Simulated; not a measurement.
# NaFeO2: which magnetic order is lowest

Does NaFeO2 prefer parallel or opposed moments?

Program: an electronic-structure code. Level of theory: PBEsol with U = 4.5 eV on Fe d; plane-wave spin-polarised DFT, collinear, PAW, self-consistent single point; PAW set soft_1. Results are calculated unless marked as measured.

Report form: the programs' logs are mostly left out.

The database entry behind the starting cell differs from later determinations by our own check (an axis about 1.0 % short against later determinations), so it need not match the best structure at ambient conditions.

## (1) Starting point

The structure is trigonal, space group R-3m (No. 166). Conventional cell: a = 3.019 Å, b = 3.019 Å, c = 15.934 Å, α = 90.00°, β = 90.00°, γ = 120.00°. Na has 6 O at 2.49 Å nearest. Fe has 6 O at 1.95 Å nearest. O has 3 Fe at 1.95 Å and 3 Na at 2.49 Å nearest. Farther neighbours and most contacts between anions are not listed.

## (2) Order 1, typed as ferro +

A self-consistent run from these starting moments shows which magnetic state they lead to.

All moments start parallel, the simplest order.

The input, input.yaml:

```yaml
crystal:
  lattice:
    - [1.5093688722, 0.8714345246, 5.311356463]
    - [-1.5093688722, 0.8714345246, 5.311356463]
    - [0.0, -1.7428690493, 5.311356463]
  atoms:
    - { symbol: Na, position: [0.0, 0.0, 0.0] }
    - { symbol: Fe, position: [0.5, 0.5, 0.5], spin: 4.0 }
    - { symbol: O, position: [0.778, 0.778, 0.778] }
    - { symbol: O, position: [0.222, 0.222, 0.222] }
magnetization:
  spin_polarized: true
kpoints:
  mp_grid: { grid: [10, 10, 10] }
hamiltonian:
  xc: pbesol
  hubbard: { sites: [{ species: Fe, l: d, u_eff: 4.5 }] }
  pseudopotentials: { kind: paw, paw: { folder: soft_1 }, xc_functional: pbe }
scf:
  occupations: { method: fermi_dirac, width: 0.05 }
checkpoint:
  write: ground.run
  compress: false
  write_wavefunctions: false
  write_every: 100000
```

Command:

```sh
dft run input.yaml --threads 4 --pin off --max-ram 8192MiB --backend cpu --events-out ev --progress --plain --runs-dir out
```

The job ended after 4.6 s (4 threads of Arm Neoverse V2, shared host; peak memory 0.48 GiB).

Site moment by atom:

```csv
atom,site moment (μB)
Na1,0.01
Fe2,3.88
O3,0.30
O4,0.30
```

The run ends ferromagnetic, with moments up to 3.88 μB.

## (3) Run 2 (antiferro q=(0,0,1/2) +−)

Wavevectors q are in fractions of the reciprocal vectors of the first cell as typed.

Opposed moments come next; the k mesh has the same density, so that energies compare.

To compare like with like, the orbital state of the lowest run so far is carried over.

The cell is doubled to 8 atoms to hold this order.

The input, input.yaml:

```yaml
crystal:
  lattice:
    - [1.5093688722, 0.8714345246, 5.311356463]
    - [-1.5093688722, 0.8714345246, 5.311356463]
    - [0.0, -3.4857380986, 10.622712926]
  atoms:
    - { symbol: Na, position: [0.0, 0.0, 0.0] }
    - { symbol: Na, position: [0.0, 0.0, 0.5] }
    - { symbol: Fe, position: [0.5, 0.5, 0.25], spin: 4.0 }
    - { symbol: Fe, position: [0.5, 0.5, 0.75], spin: -4.0 }
    - { symbol: O, position: [0.778, 0.778, 0.389] }
    - { symbol: O, position: [0.778, 0.778, 0.889] }
    - { symbol: O, position: [0.222, 0.222, 0.111] }
    - { symbol: O, position: [0.222, 0.222, 0.611] }
magnetization:
  spin_polarized: true
kpoints:
  mp_grid: { grid: [10, 10, 5] }
hamiltonian:
  xc: pbesol
  hubbard:
    occupation_matrices:
      a1_more:
        matrix:
          - [0.9962, 0.0, 0.0, 0.0, 0.0]
          - [0.0, 0.9961, 0.0, 0.0, 0.0022]
          - [0.0, 0.0, 0.9961, 0.0022, 0.0]
          - [0.0, 0.0, 0.0022, 0.9955, 0.0]
          - [0.0, 0.0022, 0.0, 0.0, 0.9955]
      a1_less:
        matrix:
          - [0.0866, 0.0, 0.0, 0.0, 0.0]
          - [0.0, 0.1996, 0.0, 0.0, -0.1023]
          - [0.0, 0.0, 0.1996, -0.1023, 0.0]
          - [0.0, 0.0, -0.1023, 0.1752, 0.0]
          - [0.0, -0.1023, 0.0, 0.0, 0.1752]
    sites:
      - { site: 2, l: d, u_eff: 4.5, starting_ns: [{ spin: up, occupation_matrix: a1_more }, { spin: down, occupation_matrix: a1_less }] }
      - { site: 3, l: d, u_eff: 4.5, starting_ns: [{ spin: up, occupation_matrix: a1_less }, { spin: down, occupation_matrix: a1_more }] }
  pseudopotentials: { kind: paw, paw: { folder: soft_1 }, xc_functional: pbe }
scf:
  occupations: { method: fermi_dirac, width: 0.05 }
  lower_state_search: "off"
checkpoint:
  write: ground.run
  compress: false
  write_wavefunctions: false
  write_every: 100000
```

Wall time 8.7 s (4 threads); peak memory 1.1 GiB; 34 s of CPU time.

Site moment by atom:

```
atom  site moment (μB)
 Na1              0.00
 Na2              0.00
 Fe3              3.82
 Fe4             -3.82
  O5              0.08
  O6             -0.08
  O7              0.08
  O8             -0.08
```

The run ends antiferromagnetic, with moments up to 3.82 μB, 25.5 meV an atom below the first run in free energy.

## (4) Run 3 (antiferro q=(1/2,1/2,1/2) +−)

The shells start from the occupation matrices of the lowest run so far, in the hope that the orders share one orbital state.

This order needs a doubled cell of 8 atoms.

This run holds the same structure in another cell (a 5.590 → 11.180 Å, b 5.590 → 10.765 Å, c 11.180 → 10.765 Å, α 31.3 → 16.1°, β 31.3 → 15.7°, γ 31.3 → 15.7°).

The input, input.yaml:

```yaml
crystal:
  lattice:
    - [3.0187377444, 1.7428690492, 10.622712926]
    - [0.0, 1.7428690492, 10.622712926]
    - [1.5093688722, -0.8714345247, 10.622712926]
  atoms:
    - { symbol: Na, position: [0.0, 0.0, 0.0] }
    - { symbol: Na, position: [0.5, 0.0, 0.0] }
    - { symbol: Fe, position: [0.75, 0.5, 0.5], spin: 4.0 }
    - { symbol: Fe, position: [0.25, 0.5, 0.5], spin: -4.0 }
    - { symbol: O, position: [0.611, 0.778, 0.778] }
    - { symbol: O, position: [0.111, 0.778, 0.778] }
    - { symbol: O, position: [0.889, 0.222, 0.222] }
    - { symbol: O, position: [0.389, 0.222, 0.222] }
magnetization:
  spin_polarized: true
kpoints:
  mp_grid: { grid: [5, 10, 10] }
hamiltonian:
  xc: pbesol
  hubbard:
    occupation_matrices:
      a1_more:
        matrix:
          - [0.9954, 0.0, -0.0001, -0.0002, 0.0]
          - [0.0, 0.9909, 0.0, 0.0, 0.0052]
          - [-0.0001, 0.0, 0.9935, 0.0039, 0.0]
          - [-0.0002, 0.0, 0.0039, 0.9942, 0.0]
          - [0.0, 0.0052, 0.0, 0.0, 0.9934]
      a1_less:
        matrix:
          - [0.1072, 0.0, 0.0056, 0.0086, 0.0]
          - [0.0, 0.2214, 0.0, 0.0, -0.0896]
          - [0.0056, 0.0, 0.1969, -0.0969, 0.0]
          - [0.0086, 0.0, -0.0969, 0.1712, 0.0]
          - [0.0, -0.0896, 0.0, 0.0, 0.1844]
    sites:
      - { site: 2, l: d, u_eff: 4.5, starting_ns: [{ spin: up, occupation_matrix: a1_more }, { spin: down, occupation_matrix: a1_less }] }
      - { site: 3, l: d, u_eff: 4.5, starting_ns: [{ spin: up, occupation_matrix: a1_less }, { spin: down, occupation_matrix: a1_more }] }
  pseudopotentials: { kind: paw, paw: { folder: soft_1 }, xc_functional: pbe }
scf:
  occupations: { method: fermi_dirac, width: 0.05 }
  lower_state_search: "off"
checkpoint:
  write: ground.run
  compress: false
  write_wavefunctions: false
  write_every: 100000
```

It took 8.6 s on 4 threads; peak memory 1.1 GiB; 33 s of CPU time.

Site moment by atom:

```csv
atom,site moment (μB)
Na1,0.00
Na2,0.00
Fe3,3.88
Fe4,-3.88
O5,-0.30
O6,0.30
O7,-0.30
O8,0.30
```

The run ends antiferromagnetic, with moments up to 3.88 μB, 0.393 meV an atom below the first run in free energy.

## (5) Run 4 (antiferro q=(0,1/2,1/2) +−)

To compare like with like, the orbital state of the lowest run so far is carried over.

The cell is doubled to 8 atoms to hold this order.

This run holds the same structure in another cell (a 11.180 → 5.590 Å, b 10.765 → 11.180 Å, α 16.1 → 15.7°, β 15.7 → 27.5°, γ 15.7 → 31.3°).

input.yaml, the sections that differ from step 4:

```yaml
crystal:
  lattice:
    - [1.5093688722, 0.8714345246, 5.311356463]
    - [-3.0187377444, 1.7428690492, 10.622712926]
    - [-1.5093688722, -0.8714345247, 10.622712926]
  atoms:
    - { symbol: Na, position: [0.0, 0.0, 0.0] }
    - { symbol: Na, position: [0.0, 0.5, 0.0] }
    - { symbol: Fe, position: [0.5, 0.0, 0.5], spin: 4.0 }
    - { symbol: Fe, position: [0.5, 0.5, 0.5], spin: -4.0 }
    - { symbol: O, position: [0.778, 0.0, 0.778] }
    - { symbol: O, position: [0.778, 0.5, 0.778] }
    - { symbol: O, position: [0.222, 0.0, 0.222] }
    - { symbol: O, position: [0.222, 0.5, 0.222] }
kpoints:
  mp_grid: { grid: [10, 5, 10] }
# magnetization, hamiltonian, scf, checkpoint: as in step 4
```

It took 22 s on 4 threads; peak memory 1.6 GiB.

The run ends antiferromagnetic, with moments up to 3.82 μB, 25.3 meV an atom below the first run in free energy.

## (6) Order 5, typed as ferro +

The same order again, its shells started from the orbital state of the lowest run.

The input, input.yaml:

```yaml
crystal:
  lattice:
    - [1.5093688722, 0.8714345246, 5.311356463]
    - [-1.5093688722, 0.8714345246, 5.311356463]
    - [0.0, -1.7428690493, 5.311356463]
  atoms:
    - { symbol: Na, position: [0.0, 0.0, 0.0] }
    - { symbol: Fe, position: [0.5, 0.5, 0.5], spin: 4.0 }
    - { symbol: O, position: [0.778, 0.778, 0.778] }
    - { symbol: O, position: [0.222, 0.222, 0.222] }
magnetization:
  spin_polarized: true
kpoints:
  mp_grid: { grid: [10, 10, 10] }
hamiltonian:
  xc: pbesol
  hubbard:
    occupation_matrices:
      a1_more:
        matrix:
          - [0.9954, 0.0, -0.0001, -0.0002, 0.0]
          - [0.0, 0.9909, 0.0, 0.0, 0.0052]
          - [-0.0001, 0.0, 0.9935, 0.0039, 0.0]
          - [-0.0002, 0.0, 0.0039, 0.9942, 0.0]
          - [0.0, 0.0052, 0.0, 0.0, 0.9934]
      a1_less:
        matrix:
          - [0.1072, 0.0, 0.0056, 0.0086, 0.0]
          - [0.0, 0.2214, 0.0, 0.0, -0.0896]
          - [0.0056, 0.0, 0.1969, -0.0969, 0.0]
          - [0.0086, 0.0, -0.0969, 0.1712, 0.0]
          - [0.0, -0.0896, 0.0, 0.0, 0.1844]
    sites:
      - { site: 1, l: d, u_eff: 4.5, starting_ns: [{ spin: up, occupation_matrix: a1_more }, { spin: down, occupation_matrix: a1_less }] }
  pseudopotentials: { kind: paw, paw: { folder: soft_1 }, xc_functional: pbe }
scf:
  occupations: { method: fermi_dirac, width: 0.05 }
  lower_state_search: "off"
checkpoint:
  write: ground.run
  compress: false
  write_wavefunctions: false
  write_every: 100000
```

Run time: 9.4 s. Hardware: 4 threads; peak memory 0.76 GiB.

The run ends ferromagnetic, with moments up to 3.88 μB.

It ends on the same state as the earlier run of this order.

## (7) Energies of the orders

Lowest of the starts tried; no proof of the ground state. Ranking, by row:

| typed order | final state | order kept | energy over the lowest (meV an atom) | energy (meV a magnetic atom) | largest moment (μB) | net moment (μB a cell) | atoms |
| --- | --- | --- | --- | --- | --- | --- | --- |
| antiferro q=(0,0,1/2) +- | antiferromagnetic | yes | 0 | 0 | 3.822 | 0 | 8 |
| antiferro q=(0,1/2,1/2) +- | antiferromagnetic | yes | 0.195 | 0.781 | 3.822 | 0 | 8 |
| antiferro q=(1/2,1/2,1/2) +- | antiferromagnetic | yes | 25.12 | 100.5 | 3.882 | 0 | 8 |
| ferro + | ferromagnetic | yes | 25.51 | 102 | 3.883 | 5 | 4 |

## (8) Check by the couplings

Couplings from a run on the lowest state (constrained moments), the nearest shells, then any above a tenth of the largest J:

| pair | distance (Å) | mean J (meV) | range within the shell (meV) |
| --- | --- | --- | --- |
| Fe–Fe | 3.02 | -11.4 | 0.19 |
| Fe–Fe | 5.23 | -0.610 | 0.23 |
| Fe–Fe | 5.59 | 0.00427 | 0 |
| Fe–Fe | 6.04 | -0.799 | 0.026 |
| Fe–Fe | 6.35 | -0.0718 | 0 |
| Fe–Fe | 7.03 | -0.0194 | 0 |
| Fe–Fe | 7.99 | 3.5e-4 | 0.040 |
| Fe–Fe | 8.23 | -0.00604 | 0 |

With E = −Σ J e·e over ordered pairs, summed pair by pair out to 11.58 Å, the orders cost (meV a magnetic atom):

```csv
typed order,self-consistent,from the couplings
"antiferro q=(0,0,1/2) +-",0.0,0.0
"antiferro q=(0,1/2,1/2) +-",0.8,0.7
"antiferro q=(1/2,1/2,1/2) +-",100.5,96.0
ferro +,102.0,97.5
```

## (9) Summary of results

```json
{"lowest state found": "antiferromagnetic (typed antiferro q=(0,0,1/2) +−)", "largest site moment in that state": "3.82 μB", "net moment a cell in that state": "0 μB", "next state": "antiferromagnetic, 0.781 meV a magnetic atom higher"}
```

**Reading.** Of the runs that finished, the antiferromagnetic state from the start «antiferro q=(0,0,1/2) +−» lies lowest, with moments up to 3.82 μB, 0.78 meV a magnetic atom below the next, another antiferromagnetic state. The two lowest states lie so close that the mesh, the functional or spin–orbit coupling could swap them. The moments on Fe change by no more than 2 % between the orders, so they keep their size. A coupling run on the lowest state with moments reads a negative rotation (-24 meV a cell at q = (0.30, -0.30, 0.00) of its cell, a point of a coarse mesh), so another order, collinear or not, may lie lower; for orders in the ranking the self-consistent energies outweigh this reading. The couplings rank the orders as the self-consistent runs do; the largest miss is 4.54 meV, on an order at 102 meV.

Caveats: Only 4 distinct collinear end states were compared; further patterns, canted and longer-period orders are not in the ranking. The cell is a database entry; whether it is the phase that this substance takes at low temperature was not checked, so the results belong to this structure alone. The program's own search for lower states was off in the run that this rests on.

[Logs and program files are shortened in this print: banners, set-up blocks, solver, clock and traceback lines can be left out without a mark of their own.]

[Logs are printed without paths, hosts, clocks, repeated set-up lines and the standing remarks that a program may print on its own settings, such as how far it seeks lower states.]

[Hosts, paths, dates, database ids (printed as entryN), source tags and the programs' standing remarks are cut or masked in the printed files.]

[Where a cell is said to come from a database of computed structures, the database is the Materials Project.]
